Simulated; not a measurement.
# Charge state +1 of V_F in KPF6 (R-3), part 2 of 2

Aim: the structure, spin and electronic states of V_F in KPF6 (R-3) with charge +1. The model is a cell of 64 host atoms with 1 F taken out.

Plane-wave PAW DFT, PBEsol; relaxation and single points of a defect supercell at fixed charge in a uniform background.

So far: The structure; Relaxation, PBEsol.

### 3. Single point

Level of this step: plane-wave PAW DFT, PBEsol; single point of a charged defect supercell on the structure relaxed with PBEsol.

Defect states can disperse in a cell of this size, so the energy is taken again at a 2×2×2 shifted mesh, on the relaxed structure. This run also reports how far each state near the gap is spread.

The sampling is now a 2×2×2 shifted mesh.

Contents of qp1.point/input.yaml:

```yaml
crystal:
  checkpoint: "../qp1.relax.run"
  host: checkpoint
total_charge: 1
basis:
  ecutwfc: 420
  xc_grid: 2
hamiltonian:
  xc: pbesol
kpoints:
  mp_grid: { grid: [2, 2, 2], shift: [0.5, 0.5, 0.5] }
scf:
  occupations: { method: fermi_dirac, width: 0.01 }
  max_iter: 60
output:
  forces: true
  eigenvalues: true
  charged_corrections:
    epsilon: [1.88, 1.88, 1.92]
    static_epsilon: [7.64, 7.64, 5.17]
    defect_position: [0.624498, 0.462515, 0.61342]
  eigenstates: { localisation: true }
  populations: true
  band_densities: [{ bands: [v1, v1] }, { bands: [c1, c1] }]
  write_density: true
  write_potential: true
  volumetric_format: npy
checkpoint:
  read: "../qp1.relax.run"
  write: "../qp1.point.run"
  compress: false
  write_wavefunctions: false
  write_every: 100000
```

Started as:

```bash
dft run input.yaml --threads 4 --pin off --max-ram 7536MiB --backend cpu --events-out ev --progress --plain --runs-dir out
```

Numbers of over 12 decimals in the logs are rounded to 6 here.

The program printed:

```text
[...]
crystal.checkpoint: the structure is that of <dir>, a `relax` run, at its step 17: its result, under pbesol at a charge of 1 e; 63 atoms read, 0 with a starting moment; crystal.structure_sha256 for this input is
[...]
Crystal: 63 atoms, lattice volume = 872.245 Å³
Basis set: ecut = 420 eV, 17013 PW (Γ), exchange–correlation on 144×144×144 points (8 copies of the dense FFT grid, shifted against one another)
Bands: 283, of which v1, the nominal top of the filled ones, is band 220 counted from 1 (219 counted from 0)
Symmetry: 1 space group operations
[...]
k-points: 4 of 8 (time reversal used)
[...]
Stability of the state it starts from, as read at its close in the unpolarized treatment: not read negative (Ritz values of 1 − χ₀K, real part plus size of imaginary part, from 1.0 to 1.2, by its mixing steps under no symmetry)
[...]
iter 1 solved again at ethr=3.63e-7 eV; its pass at ethr=3.10e-3 eV (dr2=1.60e-3 eV) is discarded
SCF iter   1: F=—  HF=-55719.747337 eV  |F-HF|=—  |Δ(HF+E_count)|=         —  Δρ=1.17e-5  dr2=1.44e-7  ethr=3.63e-7  ⟨swp⟩=11.5  Hψ=10533  notcnv=0  defer=1
eigensolver tolerance schedule: the retry pair's looser diagonalisation over-reported the residual by 11113.41 of it (diagonalisation noise at an unbounded share of the residual, at the tolerance the schedule requests for it); [...]
[...]
SCF iter   2: F=—  HF=-55719.749208 eV  |F-HF|=—  |Δ(HF+E_count)|=   1.87e-3  Δρ=6.00e-6  dr2=4.21e-8  ethr=2.27e-11  ⟨swp⟩=13.8  Hψ=11005  notcnv=0
SCF iter   3: F=-55719.749209 eV  HF=-55719.749209 eV  |F-HF|=1.19e-8  |Δ(HF+E_count)|=   4.42e-7  Δρ=1.71e-6  dr2=9.90e-9  ethr=9.56e-12  ⟨swp⟩=7.5  Hψ=7380  notcnv=0
SCF 1 converged in 3 iterations: F = -55719.749209 eV  dr2 = 9.90e-9
[...]
SCF converged after 3 iterations
Free energy (F): -55719.749209 eV
[...]
Internal energy: -55719.749209 eV  (E = F + TS)
E sigma→0 (E₀):  -55719.749209 eV
Fermi energy:    3.836975 eV
[...]
--- Forces (eV/Å), atoms counted from 1 ---
  atom   1  K     -0.00205432     0.00147681     0.00082178
  atom   2  P     -0.00093053    -0.00023708    -0.00007311
  [... 11 atoms left out ...]
  atom  14  F      0.00003835    -0.00054298     0.00128102
  [... 17 atoms left out ...]
  atom  32  F      0.00099195    -0.00167856     0.00334687
  [... 4 atoms left out ...]
  atom  37  F     -0.00034399     0.00004890    -0.00048523
  [... 3 atoms left out ...]
  atom  41  K     -0.00022249    -0.00062719    -0.00008669
  [... 2 atoms left out ...]
  atom  44  F     -0.00079317     0.00007705    -0.00048001
  atom  45  F      0.00003144    -0.00002179    -0.00074688
  [... 5 atoms left out ...]
  atom  51  F      0.00007492    -0.00035045    -0.00049422
  [... 4 atoms left out ...]
  atom  56  K      0.00122755    -0.00121923    -0.00077097
  atom  57  P     -0.00028474     0.00168374    -0.00191005
  [... 4 atoms left out ...]
  atom  62  F      0.00149642    -0.00039921     0.00037133
  [... 1 atom left out ...]
  max |Σ_I F_I| component: 7.94e-6 eV/Å
[...]
F Makov-Payne    = n/a  (the rows are of the electrons' constant alone; dft place-levels tells what screens the charge)
[...]
--- Band table (eV) ---
[...]
[... further k-points left out ...]
--- Löwdin populations: 63 sites ---
  site symbol       q [e]
     0      K      8.1702
     1      P      2.5989
  [... 11 atoms left out ...]
    13      F      7.4174
  [... 17 atoms left out ...]
    31      F      7.3658
  [... 4 atoms left out ...]
    36      F      7.3600
  [... 3 atoms left out ...]
    40      K      8.1692
  [... 2 atoms left out ...]
    43      F      7.4580
    44      F      7.4594
  [... 5 atoms left out ...]
    50      F      7.4123
  [... 4 atoms left out ...]
    55      K      8.1706
    56      P      2.5297
  [... 4 atoms left out ...]
    61      F      7.4565
  [... 1 atom left out ...]
  spilling = 0.008631 (of n_electrons = 440.000000)
--- Band densities, each state counted as filled ---
  window                                       electrons  max residual (eV)  cut levels
  bands: [v1, v1]                               2.000000             2.1e-9           0
  bands: [c1, c1]                               2.000000             2.2e-4           0
```

It took 1.8 min on 4 threads of Arm Neoverse V1, shared host; peak memory 4.3 GiB.

The column dr2 measures how far the density is from self-consistency, as an energy; F and HF (Harris–Foulkes) agree once it is small.

Under PBEsol at a 2×2×2 shifted mesh the largest force component on this structure is 0.00 eV/Å.

States next to the filling edge at the first k-point, on the run's own zero (eigenstates.tsv). The participation number counts the atoms that a state is spread over, of 63; bands count from 0.

| spin | band | energy (eV) | occupation | participation | largest share on | share |
| --- | --- | --- | --- | --- | --- | --- |
| both | 214 | 0.300 | 2.00 | 22.6 | F35 | 0.08 |
| both | 215 | 0.307 | 2.00 | 22.6 | F62 | 0.07 |
| both | 216 | 0.315 | 2.00 | 21.5 | F52 | 0.09 |
| both | 217 | 0.401 | 2.00 | 24.1 | F4 | 0.08 |
| both | 218 | 0.411 | 2.00 | 23.0 | F13 | 0.06 |
| both | 219 | 0.482 | 2.00 | 35.2 | F62 | 0.05 |
| both | 220 | 7.220 | 0.00 | 7.9 | P57 | 0.24 |
| both | 221 | 8.484 | 0.00 | 55.6 | P2 | 0.04 |
| both | 222 | 8.854 | 0.00 | 30.5 | P57 | 0.08 |
| both | 223 | 8.976 | 0.00 | 41.9 | P49 | 0.06 |
| both | 224 | 9.238 | 0.00 | 20.0 | P2 | 0.16 |

Under PBEsol at the first k-point of a 2×2×2 shifted mesh, the highest filled state is spread over 35 of 63 atoms, and the lowest empty one, 6.74 eV above it, is spread over 8 of 63 atoms.

Löwdin populations of the atoms near the centre, and their excess over far atoms of the same element, which can also hold differences between inequivalent host sites (the log counts sites from 0):

| atom | distance from the centre (Å) | electrons | excess |
| --- | --- | --- | --- |
| F32 | 1.23 | 7.366 | -0.090 |
| P57 | 1.79 | 2.530 | -0.069 |
| F37 | 2.13 | 7.360 | -0.096 |
| F51 | 2.31 | 7.412 | -0.044 |
| F14 | 2.46 | 7.417 | -0.039 |
| F45 | 2.86 | 7.459 | 0.003 |
| F44 | 2.94 | 7.458 | 0.002 |
| K56 | 3.07 | 8.171 | -0.002 |

Smooth density of the highest filled band in the ac plane at fractional y = 0.463, through the centre, with atoms of F and P within 0.45 Å of it.

Ten steps, logarithmic in the rise over the least value, from '0' (0.00 Å⁻³) to '9' (0.20 Å⁻³), each cell a mean:
```
000000000000000000000000000
110000001110001000000122000
353100001200013310000122110
453100000011013310000002311
221000000000001100000012200
000000000000000000000000000
001210000000000000000000000
025530000000000000000000000
047852100000000000000000000
025884100000000000000012100
002552100000000000000023200
001210000000000000000012100
000000000000000000000000000
110000000000000000000010000
342000000000000000000010001
342000000000000000000001101
121000000000000000000001000
000000000000000000000000000
012220000000000111000000000
035740000000001354100000000
149964100000002586420000000
136996200110001358620011100
003664100221000035310012210
001221000111000011100011100
```
Columns run along a (9.7 Å), rows up along c (9.7 Å). Atoms in or near the plane, at fractional coordinates: F at (0.13, 0.11), F at (0.12, 0.61), P at (0.00, 0.00), P at (0.00, 0.50), F at (0.62, 0.11), P at (0.50, 0.00), P at (0.50, 0.48).

Smooth density of the lowest empty band in the ac plane at fractional y = 0.463, through the centre, with atoms of F and P within 0.45 Å of it.

Ten steps, logarithmic in the rise over the least value, from '_' (0.00 Å⁻³) to '@' (0.24 Å⁻³), each cell a mean:
```
______________________..........______________________
______________________________________________________
______________________________________________________
______________________________________________________
____________________________............______________
____________________........::::::::::....____________
________________........::::::----::::::....__________
______________................::------::::..__________
____....::____....::::..__::--..--------::..__________
____..--::____..::::::....::--==++++==--::..__________
..____..____....::::::--++##%%%%##++==--::..________..
....________........::++##@@@@@@##++==--::..________..
..__________........::**%%%%%%%%++--::::..________....
__________......____--##%%%%******::......__________..
__________........__--**%%##++##**........____________
__________........::--++**++--::..........____________
__________....::::::--======--::..........____________
__________....::::::--------::::........______________
____________......::::::::::....______________________
______________..............______..__________________
______....____________________..==::__________________
______..______________________..--..__________________
__________________________..__________________________
________________________........______________________
```
Columns run along a (9.7 Å), rows up along c (9.7 Å). Atoms in or near the plane, at fractional coordinates: F at (0.13, 0.11), F at (0.12, 0.61), P at (0.00, 0.00), P at (0.00, 0.50), F at (0.62, 0.11), P at (0.50, 0.00), P at (0.50, 0.48).

Electrostatic potential energy in the ac plane at fractional y = 0.463, through the centre, with atoms of F and P within 0.45 Å of it. With pseudopotentials it is smooth inside the atoms' cores, unlike the true potential.

Ten even steps from '_' (-45 eV) to '@' (10 eV), each cell a mean:
```
__::##@@@@@@@@@@@@@@%%++______++%%@@@@@@@@@@@@%%##::__
==**%%@@@@@@@@@@@@@@%%##==--++##%%@@@@@@@@@@@@%%##**--
##**%%@@@@@@@@@@@@%%##%%%%######@@@@@@@@@@@@%%**##%%%%
@@%%@@@@@@@@@@@@@@%%%%@@@@@@@@@@@@@@@@@@@@@@@@%%%%@@@@
@@@@@@@@@@@@@@@@@@@@@@@@@@@@@@@@@@@@@@@@@@@@@@@@@@@@@@
@@@@@@@@@@@@@@@@@@@@@@@@@@@@@@@@@@@@@@@@@@@@@@@@@@@@@@
@@@@@@@@@@@@@@@@@@@@@@@@@@@@@@@@@@@@@@@@@@@@@@@@@@@@@@
@@@@%%++**@@@@@@@@@@@@@@@@@@%%@@@@@@@@@@@@@@@@@@@@@@@@
@@%%::__..##@@@@@@@@@@@@@@%%**%%@@@@@@@@@@@@@@@@@@@@@@
##**..__::%%@@@@@@@@@@@@%%####%%@@@@@@@@@@@@@@@@%%%%##
::======##@@@@@@@@@@%%%%**++++##%%@@@@@@@@@@@@%%##**--
__::**%%@@@@@@@@@@@@%%**::__..++##@@@@@@@@@@@@%%##::__
__--##@@@@@@@@@@@@@@##==______==##%%@@@@@@@@@@%%##::__
==**%%@@@@@@@@@@@@@@%%++..__::--++%%@@@@@@@@@@%%%%**==
##**%%@@@@@@@@@@@@@@%%##**++**==++%%@@@@@@@@@@%%%%%%%%
@@%%@@@@@@@@@@@@@@@@@@%%%%%%%%##%%@@@@@@@@@@@@@@@@@@@@
@@@@@@@@@@@@@@@@@@@@@@@@@@@@@@@@@@@@@@@@@@@@@@@@@@@@@@
@@@@@@@@@@@@@@@@@@@@@@@@@@@@@@@@@@@@@@@@@@@@@@@@@@@@@@
@@@@@@@@@@@@@@@@@@@@@@@@@@@@@@@@@@@@@@@@@@@@@@@@@@@@@@
@@@@%%****@@@@@@@@@@@@@@@@@@@@@@**++##@@@@@@@@@@@@@@@@
@@%%--__..**@@@@@@@@@@@@@@@@@@**..__--@@@@@@@@@@@@@@@@
##**..__::##@@@@@@@@@@%%%%####==__..==@@@@@@@@@@@@%%##
::==++==##@@@@@@@@@@%%##==::::++==**%%@@@@@@@@@@%%**--
__..**%%@@@@@@@@@@@@%%++______--%%@@@@@@@@@@@@@@##--__
```
Columns run along a (9.7 Å; values clipped at the 3rd and 97th percentile), rows up along c (9.7 Å). Atoms in or near the plane, at fractional coordinates: F at (0.13, 0.11), F at (0.12, 0.61), P at (0.00, 0.00), P at (0.00, 0.50), F at (0.62, 0.11), P at (0.50, 0.00), P at (0.50, 0.48).

From the caveats of place-levels on the PBEsol run of this state at a 2×2×2 shifted mesh, each cut to its opening words:

- charge +1: it parts from the run at its places by a charge that spreads by about 1.9 Å along one vector (1.6 Å or more is wide), by its potential at epsilon [1.88, 1.88, [...]
- charge +1: its alignment with the host at atomic sites is doubtful: the mean over the far sites moves by +0.2003 eV from their farther parts to their nearer, more than [...]
- charge +1: its displacements don't fall off away from the defect: farther atoms stand 0.062 Å off the host's places

### 4. Summary of results

```
charge                                                                 : +1
total moment                                                           : none, the run has no spin polarisation
energy gained in the first finished relaxation of this state as set up : 3.18 eV, from the randomly displaced start
largest displacement from the ideal sites                              : 1.11 Å
atoms nearest to the centre                                            : F 1.23, P 1.79, F 2.13, F 2.31, F 2.46, F 2.86 Å
highest filled state at the first k-point                              : spread over 35 of 63 atoms
lowest empty state at the first k-point                                : 6.74 eV above it, spread over 8 of 63 atoms
```

At charge +1 the cell relaxes by 3.18 eV from its start (a figure that depends in part on that start) in its first finished relaxation; after the last one (PBEsol) atoms stand up to 1.11 Å from the ideal sites; at the first k-point the highest filled state is spread over 35 of 63 atoms and the lowest empty one lies 6.74 eV above it. place-levels (PBEsol) holds charge +1 at 0 μB, and puts (+1/0) at 4.27 eV above the valence top, with a gap of 7.25 eV. The energy fell by 3.182 eV from the randomly displaced start; against the sites as typed, F32 ends farthest off, by 1.11 Å, once the mean shift is taken out. Against a neutral run at the same places, place-levels reads the difference in charge as wide (1.88 Å where it is widest against the cell, wide from 1.63 Å); the carrier so read can be that of either run. Limits: PBEsol makes the gap too small and tends to spread out bound carriers.

[Logs are printed without paths, hosts, clocks, repeated set-up lines and the standing remarks that a program may print on its own settings, such as how far it seeks lower states.]

[Hosts, paths, dates, database ids (printed as entryN), source tags and the programs' standing remarks are cut or masked in the printed files.]

[A defect's name tells the site on which it was built; relaxed atoms can leave that site.]

[For some hosts the program warned that the k-mesh of the response run may be too coarse for force constants and the static dielectric constant; such warnings are not shown here.]
